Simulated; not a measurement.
# From r2SCAN to G0W0: Bi2Te2Se (R-3m), part 2 of 3

Aim: the quasiparticle gap of Bi2Te2Se (R-3m), starting from r2SCAN.

r2SCAN, then G0W0 on it, plane waves, PAW. Known limits of the many-body steps: finite bands, screening cutoff and k mesh; no spin-orbit coupling in G0W0; large ε∞ on the G0W0 mesh.

So far: The starting structure; Relaxation.

### Step 3. Bands along the symmetry lines

Level of this step: DFT, r2SCAN, plane waves, PAW.

Levels along a band path and on the mesh show where this functional puts the band edges.

Contents of input.yaml:

```yaml
crystal:
  lattice:
    - [2.15335, 1.243237, 9.998467]
    - [-2.15335, 1.243237, 9.998467]
    - [0.0, -2.486474, 9.998467]
  atoms:
    - { symbol: Bi, position: [0.6058320132, 0.6058320132, 0.6058320132] }
    - { symbol: Bi, position: [0.3941679868, 0.3941679868, 0.3941679868] }
    - { symbol: Te, position: [0.2144078156, 0.2144078156, 0.2144078156] }
    - { symbol: Te, position: [0.7855921844, 0.7855921844, 0.7855921844] }
    - { symbol: Se, position: [0.0, 0.0, 0.0] }
kpoints:
  mp_grid: { grid: [6, 6, 6] }
  band_path:
    path:
      - [[0.0, 0.0, 0.0], [0.5, 0.5, 0.5], [0.82302594, 0.17697406, 0.5]]
      - [[0.50000002, -0.1769741, 0.17697408], [0.50000001, -2.0e-08, 2.0e-08], [0.0, 0.0, 0.0], [0.33848706, -0.33848706, 0.0]]
      - [[0.66151298, -2.0e-08, 0.33848704], [0.50000002, -1.0e-08, 0.49999998], [0.0, 0.0, 0.0]]
    npoints: 10
hamiltonian:
  xc: r2scan
scf:
  occupations: { method: fermi_dirac, width: 0.02 }
  n_extra_bands: 5
output:
  eigenvalues: true
  forces: true
  stress: true
  write_density: true
  write_potential: true
  elf: true
  volumetric_format: npy
```

The run is started by

```
$ dft run input.yaml --threads 3 --pin off --max-ram 92160MiB --backend cuda --events-out ev --progress --plain --runs-dir out --devices 1 --max-vram 13GiB  # rebuilt from the run's record
```

Numbers of over 12 decimals in the logs are rounded to 6 here.

The program printed:

```text
[...]
GPUs: using 1 of 1 available (devices: 1).
[...]
GPU FFT provider: cuFFT
GPU libraries: cuBLAS 13.8.2, cuFFT 12.4.0, cuSOLVER 12.3.4
Crystal: 5 atoms, lattice volume = 160.603 Å³
Basis set: ecut = 500 eV, 4087 PW (Γ), FFT grids on a1−a2, a2, −a2+a3, exchange–correlation on 128×320×128 points (64 copies of the dense FFT grid, shifted against one another)
Bands: 44, of which v1, the nominal top of the filled ones, is band 39 counted from 1 (38 counted from 0)
Symmetry: 12 space group operations
[...]
k-points: 32 of 216
[...]
GPU buffer pool allocated for 81920 grid points (all kernels)
[...]
SCF iter   1: F=—  HF=-44291.529377 eV  |F-HF|=—  |Δ(HF+E_count)|=         —  Δρ=3.89e-3  dr2=3.84e-2  dr2_τ=8.22e-3  ethr=1.77e-3  ⟨swp⟩=8.1  Hψ=5988  notcnv=0
[...]
SCF iter   8: F=-44291.543470 eV  HF=-44291.543470 eV  |F-HF|=1.68e-9  |Δ(HF+E_count)|=   1.08e-9  Δρ=1.81e-6  dr2=4.65e-9  dr2_τ=5.81e-11  ethr=1.28e-10  ⟨swp⟩=11.1  Hψ=11768  notcnv=0
SCF 1 converged in 8 iterations: F = -44291.543470 eV  dr2 = 4.65e-9
[...]
NSCF: frozen V_eff on 73 k-points
SCF converged after 8 iterations
Free energy (F): -44291.543470 eV
[...]
Internal energy: -44291.543469 eV  (E = F + TS)
E sigma→0 (E₀):  -44291.543470 eV
Entropy (-TS):   -0.000001 eV (-0.000 meV/atom)
Fermi energy:    9.230114 eV
[...]
--- Forces (eV/Å), atoms counted from 1 ---
  atom   1  Bi     0.00000000    -0.00000000     0.00587531
  atom   2  Bi    -0.00000000     0.00000000    -0.00587531
  atom   3  Te     0.00000000    -0.00000000     0.00725505
  atom   4  Te    -0.00000000     0.00000000    -0.00725505
  atom   5  Se    -0.00000000     0.00000000    -0.00000000
  max |Σ_I F_I| component: 4.63e-18 eV/Å
--- Stress (GPa, compression-positive) ---
        1.467245       0.000000      -0.000000
        0.000000       1.467245       0.000000
       -0.000000       0.000000       1.977984
  P = ⅓ Tr σ = 1.6375 GPa (16.375 kbar)
--- Band table (eV; the first three rows and the last of 32) ---
  k-point 0: bands = [... 35 lower, 7.4533, 7.9935, 7.9935, 9.0551, 9.4052, 10.0915, 10.0915, 11.2276, ... 1 higher]
  k-point 1: bands = [... 35 lower, 7.6809, 7.7440, 7.9785, 8.2653, 10.3911, 10.8683, 10.9481, 11.3954, ... 1 higher]
  k-point 2: bands = [... 35 lower, 6.5019, 7.5992, 7.8448, 8.3698, 10.1739, 10.8601, 11.4034, 12.0781, ... 1 higher]
  k-point 31: bands = [... 35 lower, 7.6543, 7.7311, 7.7311, 8.4634, 9.9458, 10.4376, 10.4376, 11.0931, ... 1 higher]
```

Run time: 16 s. Hardware: 1 × NVIDIA H100 80GB HBM3 (shared by 6 runs) with 3 threads of AMD EPYC 7R13 (Zen 3), shared host; peak memory 1.3 GiB; 19 s of CPU time.

This step gave:

| Quantity | Value |
| --- | --- |
| pressure | 1.637 GPa |
| filled bands | 39 |
| gap | 0.3501 eV |
| valence top at | Γ |
| conduction bottom at | Γ |
| least direct gap | 0.3501 eV |

Over mesh and path the gap is 0.350 eV, direct, at k = Γ.

The electronic bands at the labelled points (eV, zero at the top of the highest nominally filled band):

```
     point  band 36  band 37  band 38  band 39  band 40  band 41  band 42  band 43
         Γ    -1.60    -1.06    -1.06     0.00     0.35     1.04     1.04     2.17
   halfway    -1.54    -1.16    -1.16    -0.34     0.67     1.19     1.19     2.11
         T    -1.40    -1.32    -1.32    -0.59     0.89     1.38     1.38     2.04
   halfway    -1.86    -1.63    -1.27    -1.14     1.80     2.43     2.48     2.69
        H2    -2.66    -1.98    -1.12    -0.81     1.57     2.13     3.05     3.46
jump to H0    -2.66    -1.98    -1.12    -0.81     1.57     2.13     3.05     3.46
   halfway    -2.44    -2.18    -1.93    -1.40     2.45     2.56     3.05     3.35
         L    -2.85    -2.29    -1.22    -0.64     0.94     1.64     3.09     3.23
   halfway    -1.96    -1.23    -1.10    -0.65     1.17     1.93     2.12     2.73
         Γ    -1.60    -1.06    -1.06     0.00     0.35     1.04     1.04     2.17
   halfway    -2.47    -1.09    -0.79    -0.63     1.36     1.58     1.99     3.11
        S0    -3.01    -1.79    -1.33    -0.78     1.56     2.49     2.62     3.86
jump to S2    -3.01    -1.79    -1.33    -0.78     1.56     2.49     2.62     3.86
   halfway    -3.06    -1.23    -0.87    -0.62     1.35     1.50     1.87     3.78
         F    -1.99    -1.96    -1.71    -1.07     1.47     1.80     2.44     3.00
   halfway    -1.96    -1.49    -1.44    -1.08     1.65     2.09     2.47     2.67
         Γ    -1.60    -1.06    -1.06     0.00     0.35     1.04     1.04     2.17
```

Electrostatic potential energy in the ac plane of the conventional cell at fractional y = 0.000, with atoms of Bi and Te and Se within 0.2 Å of it. With pseudopotentials it is smooth inside the atoms' cores, unlike the true potential.

Values in eV, 24 rows by 14 columns, each cell a mean:
```
 -1  -2   0   7  10  11  10  10  10  11   9   3  -2  -1
 12  12  12  11   9   7   6   5   6   8  10  11  12  12
 13  13  13  12  10   9   7   7   8  10  11  12  13  13
 13  13  13  13  12  11  11  11  11  12  12  13  13  13
  4   3  -1   4  10  12  13  13  13  12   8   1   1   4
  5   4  -3   1   8  10  11  11  11  10   5  -3   0   5
 11  11  11  11   9   7   6   5   6   8  10  11  11  11
 13  13  12  12  11  10  10   9  10  11  12  12  12  13
 -6  -4   2   7  10  11  11  11  11  11   9   5  -1  -5
-27 -27 -22  -5   6  10  11  12  11   9   2 -14 -26 -27
  2   4   7   9  10   9   8   8   9  10  10   9   6   3
 13  13  13  13  12  11  11  10  11  12  13  13  13  13
 13  13  13  13  12  11  10  10  10  11  12  13  13  13
 -3  -1   4   8  10   9   9   8   9  10   9   7   2  -2
-27 -27 -23  -5   6  10  12  12  11   9   2 -14 -26 -27
 -1   2   6   9  11  11  11  11  11  11  10   8   4   0
 13  13  12  12  11  10   9   9  10  11  12  12  13  13
  8   9  10  10   9   7   6   5   6   8  10  10  10   9
  7   5  -4  -1   8  11  11  11  11  10   4  -5   1   7
  4   3   1   6  11  13  13  13  13  12   9   3   1   4
 13  13  13  13  12  11  10  10  10  11  12  13  13  13
 13  13  12  12  10   9   7   7   8  10  11  12  13  13
 12  12  12  11   9   7   6   5   6   8  10  11  12  12
 -2  -3  -3   5  10  11  11  11  11  11   9   1  -4  -2
```
Columns run along a (4.3 Å; values clipped at the 3rd and 97th percentile), rows up along c (30.0 Å), edges of the conventional cell, whose origin can differ from the input's. Atoms in or near the plane, at fractional coordinates: Bi at (0.00, 0.61), Bi at (0.00, 0.39), Te at (0.00, 0.21), Te at (0.00, 0.79), Se at (0.00, 0.00).

ELF in the ac plane of the conventional cell at fractional y = 0.000, with atoms of Bi and Te and Se within 0.2 Å of it. It is the smooth field of the valence electrons, not physical close to the nuclei.

Ten even steps from '_' (0.02) to '@' (0.73), each cell a mean:
```
%%@@@@%%++::::..::==**%%@@%%
::......::==++++==--::....::
____..==**%%%%%%%%##++::____
--::::::--++******==::::::::
++**####**--____..++####**++
::--**####++::..--**%%##==::
==------------==------------
______::--++******==::..____
======----==****++==----====
::--++++==::::::::--==++==::
::::--==**%%%%%%%%##++==--::
______::--++++++++==--..____
____..::==********++--..____
------==**##########++==----
::--++++==::....::--==++==::
==------==++####**==------==
______..--==++**++==::..____
========--------------======
..::++##%%++::..--##%%##==::
****####++::____..==**####**
......::==**######++--......
____..--**##%%%%%%##++::____
----::::::--======--::::::--
##%%@@%%**--....::==##@@@@##
```
Columns run along a (4.3 Å), rows up along c (30.0 Å), edges of the conventional cell, whose origin can differ from the input's. Atoms in or near the plane, at fractional coordinates: Bi at (0.00, 0.61), Bi at (0.00, 0.39), Te at (0.00, 0.21), Te at (0.00, 0.79), Se at (0.00, 0.00).

### Step 4. The quasiparticle correction

G0W0 replaces the xc potential by a self-energy built once from the orbitals of the start. Levels are corrected in the window of bands that the input names, at points of the mesh.

This step: G0W0 on r2SCAN, plane waves, PAW.

input.yaml, the sections that differ from step 3:

```yaml
kpoints:
  mp_grid: { grid: [4, 4, 4] }
scf:
  occupations: { method: fixed }
gw:
  n_empty_bands: 955
  ecut_chi: 190.0
  qp_bands: [v2, c2]
  qp_kpoints: band_edges
  screening: { model: contour_deformation }
# crystal, hamiltonian: as in step 3
# output: removed
```

The program printed:

```text
GPUs: using 1 of 1 available (devices: 1).
[...]
GPU FFT provider: cuFFT
GPU libraries: cuBLAS 13.8.2, cuFFT 12.4.0, cuSOLVER 12.3.4
Crystal: 5 atoms, lattice volume = 160.603 Å³
Basis set: ecut = 500 eV, 4087 PW (Γ), exchange–correlation on 320×320×320 points (64 copies of the dense FFT grid, shifted against one another)
Bands: 47, of which v1, the nominal top of the filled ones, is band 39 counted from 1 (38 counted from 0)
Symmetry: 12 space group operations
[...]
k-points: 13 of 64
[...]
GPU buffer pool allocated for 512000 grid points (all kernels)
[...]
SCF iter   1: F=—  HF=-44291.528452 eV  |F-HF|=—  |Δ(HF+E_count)|=         —  Δρ=3.79e-3  dr2=3.50e-2  dr2_τ=8.09e-3  ethr=1.77e-3  ⟨swp⟩=4.9  Hψ=2123  notcnv=0  defer=68
[...]
SCF iter   7: F=-44291.542996 eV  HF=-44291.542996 eV  |F-HF|=4.76e-8  |Δ(HF+E_count)|=   5.60e-7  Δρ=6.32e-6  dr2=9.20e-8  dr2_τ=4.22e-9  ethr=1.28e-10  ⟨swp⟩=10.4  Hψ=3267  notcnv=0
SCF 1 converged in 7 iterations: F = -44291.542996 eV  dr2 = 9.20e-8
[...]
the band table was solved once the SCF had ended and its energy, with any forces and stress, was formed, with the checks that follow a solve (2679 applications of the Hamiltonian). They found nothing against the state; the energy, forces and stress were not computed again (output.eigenvalues in the input reference)
[...]
G₀W₀ screening: q 1/13
[... further progress lines ...]
[...]
SCF converged after 7 iterations
Free energy (F): -44291.542996 eV
[...]
Internal energy: -44291.542996 eV  (E = F + TS)
E sigma→0 (E₀):  -44291.542996 eV
Fermi energy:    9.056196 eV
[...]
--- Band table (eV; the first three rows and the last of 13) ---
  k-point 0: bands = [... 35 lower, 7.4552, 7.9951, 7.9951, 9.0562, 9.4080, 10.0919, 10.0919, 11.2292, ... 4 higher]
  k-point 1: bands = [... 35 lower, 7.0907, 7.8216, 7.9565, 8.4017, 10.2213, 10.9849, 11.1756, 11.7870, ... 4 higher]
  k-point 2: bands = [... 35 lower, 6.2115, 6.7667, 7.8397, 8.4107, 10.0003, 10.6982, 12.1469, 12.2841, ... 4 higher]
  k-point 12: bands = [... 35 lower, 7.6566, 7.7320, 7.7320, 8.4636, 9.9502, 10.4382, 10.4382, 11.0935, ... 4 higher]
--- G₀W₀: contour deformation, 8 samples at zero and on the imaginary axis and 1 off it, 64 q-points, 955 empty bands' worth ---
  eigenvalues of the whole cell's RPA ε∞ on this k-mesh (on a slab, of 1 + 4πα/V) = 24.4200, 24.4200, 32.2284; static W/v taken at q = 0 is 0.044864
  bands read: the sum over 994 bands ends inside a degenerate multiplet in 1 slot, whose members it reads at an even weight; the widest, k=12: bands 994 to 995 (counted from 1) at 1/2 each
  gw.qp_kpoints: band_edges: 6 of 13 stored k-points solved, in 1 pass; an edge of the gap read off the rows below is read off those points alone
    valence top: of the k-points left out ik 12 came nearest to being solved in a further pass, in band 39 (counted from 1, as in the quasiparticle table): it holds the edge there only if its correction is more favourable than any solved in that band by at least 0.525 eV; those differ by 0.067 eV
    conduction bottom: of the k-points left out ik 12 came nearest to being solved in a further pass, in band 40 (counted from 1, as in the quasiparticle table): it holds the edge there only if its correction is more favourable than any solved in that band by at least 0.542 eV; those differ by 0.093 eV
    ik  band        ε_KS         Σx   Σc(E_QP)       V_xc       Z   E_QP_lin       E_QP  E_QP is
     0    38      7.9951   -15.8505     1.0953   -14.4162  0.7521     7.6421     7.6562  root
     0    39      9.0562   -15.0736    -0.0589   -14.7309  0.7686     8.6755     8.6547  root
     0    40      9.4080    -9.8323    -3.0432   -12.6326  0.7866     9.1652     9.1651  root
     0    41     10.0919    -9.9265    -3.2195   -13.0424  0.7743     9.9884     9.9883  root
     2    38      7.8397   -16.1005     1.2303   -14.5422  0.7490     7.5047     7.5116  root
     2    39      8.4107   -15.4337     0.4944   -14.5394  0.7626     8.0315     8.0108  root
     2    40     10.0003    -9.5354    -3.2611   -12.6007  0.7843     9.8045     9.8045  root
     2    41     10.6982    -9.8222    -3.3556   -13.0706  0.7726    10.5911    10.5910  root
     4    38      7.9367   -15.4779     0.7690   -14.3209  0.7527     7.5761     7.5487  root
     4    39      8.0840   -15.7342     0.9227   -14.4771  0.7504     7.7391     7.7496  root
     4    40     10.8304    -9.9207    -3.4117   -13.1829  0.7702    10.6812    10.6808  root
     4    41     11.0816   -10.2273    -3.5776   -13.6596  0.7637    10.9365    10.9363  root
     6    38      7.3424   -15.9525     1.5587   -14.0843  0.7273     7.0275     7.0330  root
     6    39      7.9865   -15.6756     0.8098   -14.4702  0.7571     7.6132     7.5909  root
     6    40     10.5248    -9.1806    -3.2954   -12.2914  0.7828    10.3403    10.3403  root
     6    41     10.8557    -9.2830    -3.6119   -12.7172  0.7558    10.6789    10.6781  root
     7    38      7.8984   -15.7916     1.1329   -14.3218  0.7494     7.5488     7.5614  root
     7    39      8.7203   -14.4068    -0.1008   -14.1112  0.7669     8.3471     8.3240  root
     7    40      9.7321   -10.4832    -2.9643   -13.2160  0.7729     9.5009     9.5006  root
     7    41     10.2425   -10.0110    -3.2800   -13.1878  0.7695    10.1395    10.1393  root
     8    38      7.9807   -16.0960     1.1593   -14.6114  0.7506     7.6496     7.6554  root
     8    39      8.7176   -15.6849     0.3849   -14.9031  0.7645     8.3431     8.3207  root
     8    40      9.9646    -9.8113    -3.2616   -12.8793  0.7824     9.7711     9.7710  root
     8    41     10.6731   -10.0594    -3.3897   -13.3516  0.7700    10.5756    10.5755  root
```

Elapsed: 2.5 min, on 1 × NVIDIA H100 80GB HBM3 (shared by 6 runs) with 3 threads; peak memory 5.4 GiB.

This step gave:

```yaml
bands_summed: 994
rpa_eps_infinity_on_this_mesh_eigenvalues: 24.42, 24.42, 32.23
plane_waves_in_the_screening_matrix: 971
q_points_in_the_mesh: 64
g0w0_gap_over_the_corrected_points: 0.5104 eV
k_of_the_valence_top: 0, 0, 0
k_of_the_conduction_bottom: 0, 0, 0
starting_gap_on_the_mesh: 0.3518 eV
z_at_the_valence_top: 0.7686
z_at_the_conduction_bottom: 0.7866
least_direct_g0w0_gap_over_the_corrected_points: 0.5104 eV
```

Over 6 of 13 irreducible mesh points the G0W0 gap is 0.510 eV, direct, at k = Γ. The r2SCAN gap of this run on the mesh is 0.352 eV. The two states that bound the G0W0 gap lie that far apart at the start, so the correction of the gap is 0.510 − 0.352 = +0.158 eV. The start of this run differs from the step before in mesh (6×6×6 and 4×4×4).

Labels follow the order of the start: v1 is the top filled band, c1 the lowest empty one; levels that stay degenerate share a row, the window can cut a multiplet, doubted levels are not marked in this list, bands outside the window were not corrected, and the list may be a part of the corrected levels. The levels before and after the correction (eV, zero at the valence-band top of each column):

|  | conduction bottom | valence top |
| --- | --- | --- |
| Kohn-Sham | 0.35 | 0.00 |
| G0W0 | 0.51 | 0.00 |

|  | level | occupation | energy (eV) |
| --- | --- | --- | --- |
| Kohn-Sham | Γ v2 | 2 | -1.061 |
| Kohn-Sham | Γ v1 | 2 | 0.000 |
| Kohn-Sham | Γ c1 | 0 | 0.352 |
| Kohn-Sham | Γ c2 | 0 | 1.036 |
| G0W0 | Γ v2 | 2 | -0.998 |
| G0W0 | Γ v1 | 2 | 0.000 |
| G0W0 | Γ c1 | 0 | 0.510 |
| G0W0 | Γ c2 | 0 | 1.334 |

The parts of the quasiparticle energy for the two states that bound the G0W0 gap, in eV on the run's own scale (QP = start + Σx + Σc − Vxc, with Σc at the quasiparticle energy):

| edge | k | band | start | Σx | Σc | Vxc | Z | QP |
| --- | --- | --- | --- | --- | --- | --- | --- | --- |
| valence top | Γ | 39 | 9.056 | −15.074 | −0.059 | −14.731 | 0.769 | 8.655 |
| conduction bottom | Γ | 40 | 9.408 | −9.832 | −3.043 | −12.633 | 0.787 | 9.165 |

(Continued in part 3 of 3.)

[Paths, hosts, dates, memory and timing lines, banners, echoed tables and standing remarks are left out of the program output.]

[Logs are printed without paths, hosts, clocks, repeated set-up lines and the standing remarks that a program may print on its own settings, such as how far it seeks lower states.]

[Runs of the session that timed out or met a known fault of the program may be left out.]

[Cells called generated may have been cut or substituted from an entry of the Crystallography Open Database or the Materials Project.]

[Hosts, paths, dates, database ids (printed as entryN), source tags and the programs' standing remarks are cut or masked in the printed files.]

[Where an RPA ε∞ is given, it is that of the G0W0 mesh and is not shown converged in it. Names of k-points follow the symmetry that the program found, which can be lower than the space group named. Band edges on a path are those of the sampled points; other points can move an edge, and change direct to indirect where valleys lie close.]

[Hybrid gaps are those of their k-mesh and are not shown converged in it.]
